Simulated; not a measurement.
# LiMgBN2 (I-4m2): phonon inputs changed

Aim: a phonon run on LiMgBN2 (I-4m2) at the usual settings, then tests of other inputs against it.

Method: DFT PBEsol, scalar-relativistic, plane waves, PAW.

## Step 1: Starting point

Symmetry: I-4m2, No. 119, tetragonal system. The conventional cell has a = 3.778 Å, b = 3.778 Å, c = 8.849 Å, α = 90.00°, β = 90.00°, γ = 90.00°. Li has 4 N at 2.08 Å nearest. Nearest to Mg lie 4 N at 2.08 Å. Nearest to B lie 2 N at 1.34 Å. Nearest to N lie 1 B at 1.34 Å and 2 Li at 2.08 Å and 2 Mg at 2.08 Å. Farther neighbours and most contacts between anions are not listed.

## Step 2: Linear response at the zone centre

The cell comes from relaxations at this level that are not shown. The zone centre is the only wavevector solved here; it holds the modes that light can see, as far as symmetry allows. The response to a homogeneous field gives the Born charges and the dielectric tensor, and its change with displacement the Raman tensors.

The input, input.yaml:

```yaml
crystal:
  lattice:
    - [-1.8892276976, 1.8892276976, 4.4243197671]
    - [1.8892276976, -1.8892276976, 4.4243197671]
    - [1.8892276976, 1.8892276976, -4.4243197671]
  atoms:
    - { symbol: Li, position: [0.25, 0.75, 0.5] }
    - { symbol: Mg, position: [0.75, 0.25, 0.5] }
    - { symbol: B, position: [0.5, 0.5, 0.0] }
    - { symbol: "N", position: [0.651730415, 0.651730415, 0.0] }
    - { symbol: "N", position: [0.348269585, 0.348269585, 0.0] }
kpoints:
  mp_grid: { grid: [8, 8, 8] }
hamiltonian:
  xc: pbesol
scf:
  occupations: { method: fixed }
output:
  eigenvalues: true
phonons:
  method: dfpt
  dielectric: true
  rigid_motions: translations
  raman: true
```

Started as:

```
$ dft run input.yaml --threads 4 --pin off --max-ram 7168MiB --backend cpu --events-out ev --progress --plain --runs-dir out
```

Numbers of over 12 decimals in the logs are rounded to 6 here.

The program printed:

```text
Engine: dft, aarch64-unknown-linux-gnu
Pseudopotentials: kind: paw
Pseudopotential: Li, paw, valence charge 3, recommended cutoff 420 eV (normal), Li.paw
Pseudopotential: Mg, paw, valence charge 10, recommended cutoff 420 eV (normal), Mg.paw
Pseudopotential: B, paw, valence charge 3, recommended cutoff 420 eV (normal), B.paw
Pseudopotential: N, paw, valence charge 5, recommended cutoff 420 eV (normal), N.paw
Functional definition: PBEsol
  exchange = pbesol_x
  correlation = pbesol_c
Crystal: 5 atoms, lattice volume = 63.165 Å³
Basis set: ecut = 420 eV, 1259 PW (Γ), exchange–correlation on 72×72×72 points (8 copies of the dense FFT grid, shifted against one another)
Bands: 18, of which v1, the nominal top of the filled ones, is band 13 counted from 1 (12 counted from 0)
Symmetry: 8 space group operations
k-points: 260 of 512 (irreducible under 1 space group operation, time reversal used)
Non-local potential: Li, projectors of the file, l = 0: 3, l = 1: 2, l = 2: 1
Non-local potential: Mg, projectors of the file, l = 0: 3, l = 1: 2, l = 2: 1
Non-local potential: B, projectors of the file, l = 0: 2, l = 1: 2, l = 2: 1
Non-local potential: N, projectors of the file, l = 0: 2, l = 1: 2, l = 2: 1
PAW form: soft (Blöchl's): semilocal exchange-correlation on the pseudo side does not see the compensation charge
PAW frozen core: Mg, regenerated for the run's functional, and the local potential with it (the file was generated under x = pbe(κ = 0.804, μ = 0.219515), c = pbe(β = 0.066725))
PAW frozen core: B, regenerated for the run's functional, and the local potential with it (the file was generated under x = pbe(κ = 0.804, μ = 0.219515), c = pbe(β = 0.066725))
PAW frozen core: N, regenerated for the run's functional, and the local potential with it (the file was generated under x = pbe(κ = 0.804, μ = 0.219515), c = pbe(β = 0.066725))
PAW one-centre angular grid: Li, 110 points (default); XC on 64 Gauss nodes
PAW one-centre angular grid: Mg, 110 points (default); XC on 64 Gauss nodes
PAW one-centre angular grid: B, 110 points (default); XC on 64 Gauss nodes
PAW one-centre angular grid: N, 110 points (default); XC on 64 Gauss nodes
Initial density: superposition of atomic densities (neutral atoms: chi_scale 0, normalization atom), corrected by the library's trained network
Initial wavefunctions: pseudopotential atomic-orbital guess
Functional: x = pbesol(κ = 0.804, μ = 0.123457), c = pbesol(β = 0.046)
SCF iter   1: F=—  HF=-3029.398153 eV  |F-HF|=—  |Δ(HF+E_count)|=         —  Δρ=8.85e-3  dr2=5.27e-2  ethr=1.77e-3  ⟨swp⟩=5.0  Hψ=20345  notcnv=0  defer=744
preconditioner: auto → none  [insulator: Δε(μ)=2.373 eV  Ē_g=12.098 eV  n_scr=14 (ndim 8)  ℏωp=18.7 eV  f_vac=0.107  ε∞_Penn≈3.4]
SCF iter   2: F=—  HF=-3029.386658 eV  |F-HF|=—  |Δ(HF+E_count)|=   1.15e-2  Δρ=4.20e-3  dr2=1.07e-2  ethr=2.03e-4  ⟨swp⟩=2.0  Hψ=9137  notcnv=0  defer=777
SCF iter   3: F=—  HF=-3029.384070 eV  |F-HF|=—  |Δ(HF+E_count)|=   2.59e-3  Δρ=7.94e-4  dr2=2.91e-4  ethr=4.10e-5  ⟨swp⟩=2.0  Hψ=6996  notcnv=0  defer=780
SCF iter   4: F=—  HF=-3029.384365 eV  |F-HF|=—  |Δ(HF+E_count)|=   2.95e-4  Δρ=2.91e-4  dr2=4.17e-5  ethr=1.12e-6  ⟨swp⟩=2.0  Hψ=8060  notcnv=0  defer=769
SCF iter   5: F=—  HF=-3029.384491 eV  |F-HF|=—  |Δ(HF+E_count)|=   1.26e-4  Δρ=6.18e-5  dr2=2.37e-6  ethr=1.60e-7  ⟨swp⟩=2.0  Hψ=8034  notcnv=0  defer=689
SCF iter   6: F=—  HF=-3029.384505 eV  |F-HF|=—  |Δ(HF+E_count)|=   1.35e-5  Δρ=8.06e-6  dr2=6.06e-8  ethr=9.12e-9  ⟨swp⟩=2.0  Hψ=6704  notcnv=0  defer=356
SCF iter   7: F=—  HF=-3029.384505 eV  |F-HF|=—  |Δ(HF+E_count)|=   3.83e-7  Δρ=1.50e-6  dr2=8.74e-10  ethr=2.33e-10  ⟨swp⟩=2.0  Hψ=7526  notcnv=0  defer=407
SCF iter   8: F=-3029.384505 eV  HF=-3029.384505 eV  |F-HF|=9.09e-13  |Δ(HF+E_count)|=   3.23e-9  Δρ=1.70e-7  dr2=6.80e-12  ethr=1.00e-12  ⟨swp⟩=14.2  Hψ=34675  notcnv=0
SCF 1 converged in 8 iterations: F = -3029.384505 eV  dr2 = 6.80e-12
  greatest PAW one-centre occupation: 1.000 electrons in one spin orbital (limit 2), on the Mg atom at site 1 (counted from 0), in its partial waves of l = 0
NSCF: frozen V_eff on 3 k-points
DFPT response loops at Γ: preconditioner auto → none (the input reference at scf.mixing.eps_inf says where Resta's filter doesn't serve); β = 0.50; Broyden in place of MSR1
── the response to a field inside a basis, on 8×8×8 k-points: an SCF that follows is theirs, and a resumed run solves both again ──
Bands: 14, of which v1, the nominal top of the filled ones, is band 13 counted from 1 (12 counted from 0)
k-points: 56 of 512 (time reversal used)
Initial density: handed on by an earlier stage of this run
Initial wavefunctions: pseudopotential atomic-orbital guess (no wavefunctions were taken with the density)
Eigensolver: Dense (56 Hₖ)
SCF iter   1: F=—  HF=-3029.385874 eV  |F-HF|=—  |Δ(HF+E_count)|=         —  Δρ=2.39e-4  dr2=6.16e-6  ethr=1.00e-1
preconditioner: auto → none  [insulator: Δε(μ)=2.620 eV  Ē_g=9.965 eV  n_scr=14 (ndim 8)  ℏωp=18.7 eV  f_vac=0.109  ε∞_Penn≈4.5]
SCF iter   2: F=—  HF=-3029.385879 eV  |F-HF|=—  |Δ(HF+E_count)|=   4.68e-6  Δρ=1.11e-4  dr2=1.89e-6  ethr=2.37e-8
SCF iter   3: F=—  HF=-3029.385880 eV  |F-HF|=—  |Δ(HF+E_count)|=   1.56e-6  Δρ=5.23e-5  dr2=5.37e-7  ethr=7.27e-9
SCF iter   4: F=—  HF=-3029.385881 eV  |F-HF|=—  |Δ(HF+E_count)|=   2.42e-7  Δρ=6.06e-6  dr2=2.61e-8  ethr=2.07e-9
SCF iter   5: F=—  HF=-3029.385881 eV  |F-HF|=—  |Δ(HF+E_count)|=   3.15e-9  Δρ=2.13e-6  dr2=1.18e-9  ethr=1.00e-10
SCF iter   6: F=-3029.385881 eV  HF=-3029.385881 eV  |F-HF|=4.09e-12  |Δ(HF+E_count)|=  7.13e-10  Δρ=1.22e-7  dr2=5.02e-12  ethr=4.54e-12
SCF 1 converged in 6 iterations: F = -3029.385881 eV  dr2 = 5.02e-12
DFPT response loops at Γ: mixed as the last ones told, above
DFPT response loops at Γ: mixed as the last ones told, above
DFPT response loops at Γ: mixed as the last ones told, above
SCF converged after 8 iterations
Free energy (F): -3029.384505 eV
Harris-Foulkes:  -3029.384505 eV  (|F-HF|=9.09e-13)
Internal energy: -3029.384505 eV  (E = F + TS)
E sigma→0 (E₀):  -3029.384505 eV
Fermi energy:    3.202863 eV
--- Per-component energies (eV) ---
  E_band       = -473.786775
  E_kinetic    = 409.743117
  E_local      = -2610.082123  (includes V_loc(G=0)·N_el)
  E_nonlocal   = 167.654380
  E_hartree    = 939.507087
  E_xc         = -190.560604
  E_vxc        = -241.279113  (∫ρ·V_xc dr)
  E_paw        = -621.316287  (= ΣΔE_a)
  E_vpaw       = -78.837340  (= ΣTr[D̂ρ^β])
  E_aug_tail   = 0.000222  (compensation charges beyond the density's cutoff)
  E_ewald      = -1124.460068
  E_core_change = 0.129771  (= ΣΔE_core)
  E_smearing   = -0.000000  (= −TS)
  E_closure    = 0.000000  (closes the sum)
  Σ components = -3029.384505   (vs F -3029.384505, Δ=0.00e0)
--- Band table (eV; the first three rows and the last of 260) ---
  k-point 0: bands = [... 9 lower, 1.0797, 1.0797, 1.7964, 1.7964, 5.7377, 9.1877, 11.0722, 11.0722, ... 1 higher]
  k-point 1: bands = [... 9 lower, 0.7286, 0.9458, 1.7035, 2.0841, 6.4303, 9.6406, 10.5045, 10.5607, ... 1 higher]
  k-point 2: bands = [... 9 lower, 0.1224, 0.6135, 1.4935, 2.4588, 7.6248, 9.9750, 10.0325, 10.9542, ... 1 higher]
  k-point 259: bands = [... 9 lower, 0.2548, 0.2548, 3.2029, 3.2029, 6.6495, 9.6407, 9.7621, 9.7621, ... 1 higher]
--- Phonons (Γ-DFPT): 9 representative perturbations + reference, on 260 of 512 k-points (Σ response iterations 28) ---
  k mesh reduced under 1 symmetry operation, with k and −k counted as one. Each operation leaves every solved perturbation unchanged. A smaller set is not considered because the run solves the response to a homogeneous field
  ASR residual: 2.494e-4 → 0.000e0 eV/Å²; symmetrization residual: 1.480e-6 eV/Å²
  ASR residual per site (eV/Å²): 1.45e-5 2.49e-4 1.50e-5 2.07e-5 2.07e-5
  Γ frequencies (cm⁻¹): 0.00 0.00 0.00 248.49 314.65 314.65 446.14 446.14 450.82 497.91 497.91 608.73 608.73 1070.22 1702.84
  ε∞ (high-frequency dielectric tensor):
        2.872856     0.000000     0.000000
        0.000000     2.872856     0.000000
        0.000000    -0.000000     3.794231
  ε⁰ (static dielectric tensor: ions relaxed, cell fixed):
        5.216239     0.000000     0.000000
        0.000000     5.216239    -0.000000
        0.000000    -0.000000     6.331821
  ε⁰ − ε∞ (ionic part):
        2.343383     0.000000     0.000000
        0.000000     2.343383    -0.000000
        0.000000    -0.000000     2.537590
  softest optical mode at Γ: 248.49 cm⁻¹; the repairs (sum rule, projections) moved no ω² at Γ by more than (1.91 cm⁻¹)²
  Born effective charges Z* (e; rows j = field, columns β = displacement):
    site 0:
         0.94686    0.00000    0.00000
        -0.00000    0.94686   -0.00000
         0.00000    0.00000    0.87099
    site 1:
         1.90152    0.00000    0.00000
        -0.00000    1.90152   -0.00000
         0.00000    0.00000    1.79639
    site 2:
        -0.02187    0.00000   -0.00000
        -0.00000   -0.02187    0.00000
        -0.00000    0.00000    3.42961
    site 3:
        -1.50019    0.00000   -0.00000
         0.00000   -1.32631    0.00000
        -0.00000    0.00000   -3.04850
    site 4:
        -1.32631   -0.00000   -0.00000
        -0.00000   -1.50019   -0.00000
        -0.00000   -0.00000   -3.04850
  Z* charge neutrality: 3.372e-5 e pre-enforcement
  k-mesh period / interband length: 30.2 Å / 1.34 Å = 22.51 at k = (0.0000, 0.0000, 0.0000), direct gap 3.941 eV — 14 or more, which is no proof of convergence
  Raman tensors (in the event stream and the table raman_tensors.tsv): an entry may err by 1.5e-2 Å², one of the second-order susceptibility by 2.4e-3 pm/V (basis, points and sum rule); their sum over the sites missed zero by 1.989e-5 Å² ahead of its enforcement
  optical modes at Γ without the LO–TO term, one row a degenerate level:
      ω (cm⁻¹)  modes    IR ((D/Å)²/amu)  static Raman (Å⁴/amu)  depolarisation
        248.49      1             0.0503                 0.0726           0.750
        314.65      2             6.6816                 0.0184           0.750
        446.14      2             7.8366                 0.2151           0.750
        450.82      1            11.6300                 0.0268           0.750
        497.91      2             0.6429                 3.4538           0.750
        608.73      2            10.8745                 1.1129           0.750
       1070.22      1             0.0000               187.6904           0.072
       1702.84      1            49.6217                 0.8038           0.750
  optical modes at Γ + LO–TO along q̂ = [1.0000, 0.0000, 0.0000]:
      ω (cm⁻¹)  modes    IR ((D/Å)²/amu)  static Raman (Å⁴/amu)  depolarisation
        248.49      1             0.0503                 0.0726           0.750
        314.65      1             3.3408                 0.0092           0.750
        346.45      1             0.8731                 0.0843           0.750
        446.14      1             3.9183                 0.1075           0.750
        450.82      1            11.6300                 0.0268           0.750
        481.56      1             1.3519                 0.1318           0.750
        497.91      1             0.3215                 1.7269           0.750
        505.58      1             1.0050                 1.7206           0.750
        608.73      1             5.4372                 0.5564           0.750
        679.69      1             9.7878                 0.8157           0.750
       1070.22      1             0.0000               187.6904           0.072
       1702.84      1            49.6217                 0.8038           0.750
  optical modes at Γ + LO–TO along q̂ = [0.0000, 1.0000, 0.0000]:
      ω (cm⁻¹)  modes    IR ((D/Å)²/amu)  static Raman (Å⁴/amu)  depolarisation
        248.49      1             0.0503                 0.0726           0.750
        314.65      1             3.3408                 0.0092           0.750
        346.45      1             0.8731                 0.0843           0.750
        446.14      1             3.9183                 0.1075           0.750
        450.82      1            11.6300                 0.0268           0.750
        481.56      1             1.3519                 0.1318           0.750
        497.91      1             0.3215                 1.7269           0.750
        505.58      1             1.0050                 1.7206           0.750
        608.73      1             5.4372                 0.5564           0.750
        679.69      1             9.7878                 0.8157           0.750
       1070.22      1             0.0000               187.6904           0.072
       1702.84      1            49.6217                 0.8038           0.750
  optical modes at Γ + LO–TO along q̂ = [0.0000, 0.0000, 1.0000]:
      ω (cm⁻¹)  modes    IR ((D/Å)²/amu)  static Raman (Å⁴/amu)  depolarisation
        248.96      1             0.0141                 0.0826           0.750
        314.65      2             6.6816                 0.0184           0.750
        446.14      2             7.8366                 0.2151           0.750
        497.91      2             0.6429                 3.4538           0.750
        540.27      1             8.4865                 0.0367           0.750
        608.73      2            10.8745                 1.1129           0.750
       1070.22      1             0.0000               187.6904           0.072
       1832.02      1            52.8014                 0.0373           0.750
```

Elapsed: 6.9 min, on 4 threads of Arm Neoverse N1, shared host; peak memory 1.5 GiB.

Numbers from this step:

```yaml
gap_on_the_k_mesh: 2.535 eV
volume_per_atom: 12.63 Å³
sum_rule_residual_before_enforcement: 2.49e-4 eV/Å²
miss_of_the_charge_sum_rule: 3.37e-5 e
point_group: -42m
highest_optical_mode_at_the_zone_centre_no_lo_to_term: 1703 cm⁻¹
lowest_optical_zone_centre_mode: 248.5 cm⁻¹
mean_high_frequency_dielectric_constant: 3.180
largest_born_charge_third_of_the_trace: -1.958 e
mean_static_dielectric_constant: 5.588
top_of_the_zone_centre_spectrum_with_the_field: 1832 cm⁻¹
```

Without the LO-TO term. Patterns of degenerate modes are one choice out of their space. The modes at Γ (shares of kinetic energy by element, %):

```csv
mode,frequency (cm⁻¹),symmetry,Li %,Mg %,B %,N %
1,0.0,acoustic,10,35,15,40
2,0.0,acoustic,10,35,15,40
3,0.0,acoustic,10,35,15,40
4,248.5,B2,59,39,1,2
5,314.6,E,0,26,7,66
6,314.6,E,0,26,7,66
7,446.1,E,24,10,33,34
8,446.1,E,24,10,33,34
9,450.8,B2,31,27,9,32
10,497.9,E,65,23,2,9
11,497.9,E,65,23,2,9
12,608.7,E,1,6,42,51
13,608.7,E,1,6,42,51
14,1070.2,A1,0,0,0,100
15,1702.8,B2,0,0,74,26
```

Displacements in mode 4 (248.5 cm⁻¹), the largest set to 1:
```
Li1  0.00  0.00  1.00
Mg2  0.00  0.00 -0.43
B3   0.00  0.00  0.09
N4   0.00  0.00  0.09
N5   0.00  0.00  0.09
```

Displacements in mode 13 (608.7 cm⁻¹), the largest set to 1:
```
Li1  0.00 -0.16  0.00
Mg2  0.00 -0.25  0.00
B3   0.01 -1.00  0.00
N4  -0.01  0.40  0.00
N5   0.00  0.88  0.00
```

Before it was imposed, the acoustic sum rule was missed by 2.5e-4 eV/Å² and the charge sum rule by 3.4e-5 e. Small misses are needed for a sound result but don't prove that mesh and cutoff are converged. The lowest optical mode is real, 248 cm⁻¹.

(Continued in part 2 of 2.)

[Logs are printed without paths, hosts, clocks, repeated set-up lines and the standing remarks that a program may print on its own settings, such as how far it seeks lower states.]

[Hosts, paths, dates, database ids (printed as entryN), source tags and the programs' standing remarks are cut or masked in the printed files.]
